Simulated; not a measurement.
## SrH2O2 (model structure): second-harmonic generation and kin

Aim: the second-order susceptibility of SrH2O2 (model structure), which has no centre of inversion. The cell was made here by substitution or stacking, whether or not such a phase is known.

Program: an electronic-structure code. Level of theory: DFT, PBE, plane-wave PAW, default files, scalar-relativistic, independent-particle optical response without local fields. Results are calculated unless marked as measured.

Most raw output is cut from this account.

### Step 1. The starting structure

The cell holds 5 atoms: 1 Sr, 2 O and 2 H. Its edges and angles: a = 4.048 Å, b = 4.048 Å, c = 29.838 Å, α = 90.0°, β = 90.0°, γ = 60.0°. All Ca replaced by Sr in a single layer of CaH2O2. Vacuum lies along c. The height across the vacuum is the one that the program set for its solve, not the one typed.

### Step 2. Relaxation

The structure was built or cut out here, so it is relaxed before any spectrum is computed.

This step: DFT, PBE, plane-wave PAW, default files, scalar-relativistic, relaxation.

Input file input.yaml:

```yaml
crystal:
  lattice:
    - [4.04795276, 0.0, 0.0]
    - [2.02397638, 3.50562993, 0.0]
    - [0.0, 0.0, 18.88545421]
  atoms:
    - { symbol: Sr, position: [0.66666667, 0.66666667, 0.53381324] }
    - { symbol: O, position: [0.0, 0.0, 0.47417541] }
    - { symbol: O, position: [0.33333333, 0.33333333, 0.57992418] }
    - { symbol: H, position: [0.0, 0.0, 0.42007582] }
    - { symbol: H, position: [0.33333333, 0.33333333, 0.52540945] }
  periodic: [true, true, false]
kpoints:
  mp_grid: { grid: [8, 8, 1] }
scf:
  occupations: { method: fermi_dirac, width: 0.05 }
hamiltonian:
  xc: pbe
  pseudopotentials: { kind: paw }
output:
  forces: true
  stress: true
relax:
  f_tol: 0.02
  max_steps: 50
  cell: {}
```

Started as:

```sh
> dft run input.yaml --threads 4 --pin off --max-ram 8192MiB --backend cpu --events-out ev --progress --plain --runs-dir out
```

The job ended after 12 s (4 threads of Intel Xeon Platinum 8488C (Sapphire Rapids), shared host; peak memory 0.64 GiB).

With the open boundary the program solves in a cell lengthened to 29.8 Å along the normal; volumes below are of that cell.

Relaxation path:

| step | energy less that of the first step (eV) | largest force component (eV/Å) | volume (Å³) |
| --- | --- | --- | --- |
| 1 | 0.0000 | 2.5193 | 423.41 |
| 2 | -0.1109 | 0.8081 | 436.39 |
| 3 | -0.1637 | 0.2538 | 446.17 |
| 4 | -0.1878 | 0.1147 | 441.48 |
| 5 | -0.1890 | 0.0671 | 443.20 |
| 6 | -0.1887 | 0.0015 | 445.31 |
| 7* | -0.2034 | 0.0032 | 445.31 |
| 8 | -0.2028 | 0.0073 | 447.66 |
| 9* | -0.2040 | 0.0071 | 447.66 |

Relaxation steps marked * repeat the geometry before them on a plane-wave basis chosen anew for their cell, so energy and pressure can jump there.

The run keeps the 6 symmetry operations that it works with, so distortions that break them were not tested.

| cell as run | before | after | change |
| --- | --- | --- | --- |
| a (Å) | 4.048 | 4.162 | +2.8 % |
| b (Å) | 4.048 | 4.162 | +2.8 % |

The atoms that moved most (Å, along periodic axes as changes of fractional coordinates times the final cell, across vacuum about the mean position):

| atom | dx | dy | dz | length |
| --- | --- | --- | --- | --- |
| O3 | 0.000 | 0.000 | -0.099 | 0.099 |
| Sr1 | 0.000 | 0.000 | 0.091 | 0.091 |
| H4 | 0.000 | 0.000 | 0.054 | 0.054 |
| H5 | 0.000 | 0.000 | -0.049 | 0.049 |

Final coordinates:

```xyz
5
Lattice="4.1623 0.0000 0.0000 2.0811 3.6046 0.0000 0.0000 0.0000 29.8376" Properties=species:S:1:pos:R:3
Sr    4.1623    2.4031   10.1725
O     0.0000    0.0000    8.9570
O     2.0811    1.2015   10.8533
H     0.0000    0.0000    7.9876
H     2.0811    1.2015    9.8740
```

The relaxation ends with a largest force component of 0.0071 eV/Å.

### Step 3. Ground state and bands

The self-consistent density comes first; it also tells whether there is a gap, which decides the occupations and the need for a Drude term.

This step: DFT, PBE, plane-wave PAW, default files, scalar-relativistic, ground state.

Input file input.yaml:

```yaml
crystal:
  lattice:
    - [4.1622521887, 0.0, 0.0]
    - [2.0811260943, 3.6046161323, 0.0]
    - [0.0, 0.0, 29.8376177666]
  atoms:
    - { symbol: Sr, position: [0.6666666667, 0.6666666667, 0.3409292554] }
    - { symbol: O, position: [0.0, 0.0, 0.3001909924] }
    - { symbol: O, position: [0.3333333333, 0.3333333333, 0.3637442862] }
    - { symbol: H, position: [0.0, 0.0, 0.267702543] }
    - { symbol: H, position: [0.3333333333, 0.3333333333, 0.3309246691] }
  periodic: [true, true, false]
kpoints:
  mp_grid: { grid: [7, 7, 1] }
  band_path:
    path:
      - [0.0, 0.0, 0.0]
      - [0.0, -0.5, 0.0]
      - [0.33333333, -0.33333333, 0.0]
      - [0.0, 0.0, 0.0]
    npoints: 20
scf:
  occupations: { method: fermi_dirac, width: 0.05 }
  n_extra_bands: 9
hamiltonian:
  xc: pbe
  pseudopotentials: { kind: paw }
output:
  forces: true
  stress: true
  populations: true
  write_bands: true
```

It took 5.8 s on 4 threads; peak memory 0.8 GiB; 22 s of CPU time.

Read-outs, printed or worked out from the files:

* free energy: -4714.2530 eV
* Fermi energy: -3.558 eV
* gap by band count: 3.568 eV
* electrons: 24
* symmetry operations: 6
* gap on the k-mesh: 3.568 eV
* gap on the path: 3.568 eV
* least direct gap on the path: 3.568 eV

There is a gap, 3.57 eV on the path. The cell is left with forces up to 0.01 eV/Å after its relaxation.

### Step 4. Spectrum

The spectrum is a sum over vertical transitions between filled and empty bands at the fixed density, so many empty bands are needed.

This step: DFT, PBE, plane-wave PAW, default files, scalar-relativistic, independent-particle optical response without local fields.

input.yaml, the sections that differ from step 3:

```yaml
kpoints:
  mp_grid: { grid: [7, 7, 1] }
scf:
  occupations: { method: fixed }
output:
  optics:
    e_range: [0, 10]
    de: 0.05
    sigma: 0.05
    nscf_kmesh: { grid: [12, 12, 1] }
    bands: { spectra_wanted_up_to: 10 }
# crystal, hamiltonian: as in step 3
```

Run time: 19 s. Hardware: 4 threads; peak memory 1.2 GiB; 70 s of CPU time.

This step gave:

| Quantity | Value |
| --- | --- |
| static polarisability along x | 0.6505 Å |
| onset (0.5 % absorbance, or the direct gap if higher) | 3.569 eV |
| strongest absorbance peak | 7.981 eV |
| peak absorbance | 6.056 % |
| least direct gap on the mesh | 3.569 eV |
| bands summed | 43 |
| spectra valid up to | 12.82 eV |
| program's estimate of the k-sum error in Im epsilon | 0.07 % |
| electrons in the f-sum | 10.78 |

The absorbance of the free sheet, E ∥ x or y has structure finer than the step of the table below, so its rows give means over 0.25 eV, whole bins alone (the curve runs from 0 to 10 eV). Peaks (eV: height): 6.900: 3.34, 7.350: 3.74, 8.000: 5.98, 8.350: 5.04, 9.200: 5.55.

Table of absorbance of the free sheet, E ∥ x or y by photon energy; means over each step:

photon energy (eV), absorbance of the free sheet, E ∥ x or y (%) and a bar:
```
     3.25       0.00 
     3.50       0.28 ##
     3.75       1.09 ######
     4.00       0.94 #####
     4.25       0.80 #####
     4.50       0.70 ####
     4.75       0.70 ####
     5.00       0.91 #####
     5.25       0.91 #####
     5.50       0.90 #####
     5.75       0.88 #####
     6.00       1.03 ######
     6.25       1.18 #######
     6.50       1.40 ########
     6.75       2.57 ###############
     7.00       2.87 ################
     7.25       3.05 #################
     7.50       3.14 ##################
     7.75       5.18 #############################
     8.00       5.32 ##############################
     8.25       4.65 ##########################
     8.50       3.81 #####################
     8.75       3.29 ###################
     9.00       4.56 ##########################
     9.25       4.71 ###########################
     9.50       4.17 ########################
     9.75       3.74 #####################
```

### Step 5. Second-order susceptibility

Perturbation theory gives the static χ(2) as a third derivative of the energy, with local fields and without empty bands; it vanishes with a centre of inversion.

This step: DFT, PBE, plane-wave PAW, default files, scalar-relativistic, static second-order response by perturbation theory.

Edit input.yaml of step 4 so:

```diff
@@ -19,8 +19,3 @@
   pseudopotentials: { kind: paw }
-output:
-  optics:
-    e_range: [0, 10]
-    de: 0.05
-    sigma: 0.05
-    nscf_kmesh: { grid: [12, 12, 1] }
-    bands: { spectra_wanted_up_to: 10 }
+dielectric:
+  raman: true
```

Run time: 2.1 min. Hardware: 4 threads; peak memory 2.3 GiB; 8 min of CPU time.

This step gave:

```
largest chi(2) component at low energy : 1.717 nm pm/V
```

Static second-order susceptibility; symmetry ties some of these components together, cell value times cell height. Chi2, by row:

| component | χ(2) (nm·pm/V) |
| --- | --- |
| xxy | -1.72 |
| xxz | 0.32 |
| yyy | 1.72 |
| yyz | 0.32 |
| zzz | 0.2 |

### Step 6. Outcome

```
gap on the path                                                      : 3.57 eV
least direct gap on the path                                         : 3.57 eV
static polarisability along x                                        : 0.650 Å
onset (0.5 % absorbance, or the direct gap if higher)                : 3.57 eV
strongest absorbance peak                                            : 7.98 eV
peak absorbance                                                      : 6.06 %
largest chi(2) component at low energy (second-order susceptibility) : 1.72 nm pm/V
```

The largest component at low energy is 1.72 nm pm/V. In the base spectrum excitons and phonon-assisted transitions are missing, and so are local fields; PBE gaps are as a rule too small, which pulls the onset down and the polarisability up. In the base run ε includes the program's bounded estimate of what the bands above those summed add. In the base run the cell is 29.8 Å high, and the in-plane polarisability is (ε − 1) times that height over 4π; a run in another cell uses its own height.

[Logs are printed without paths, hosts, clocks, repeated set-up lines and the standing remarks that a program may print on its own settings, such as how far it seeks lower states.]

[Hosts, paths, dates, database ids (printed as entryN), source tags and the programs' standing remarks are cut or masked in the printed files.]
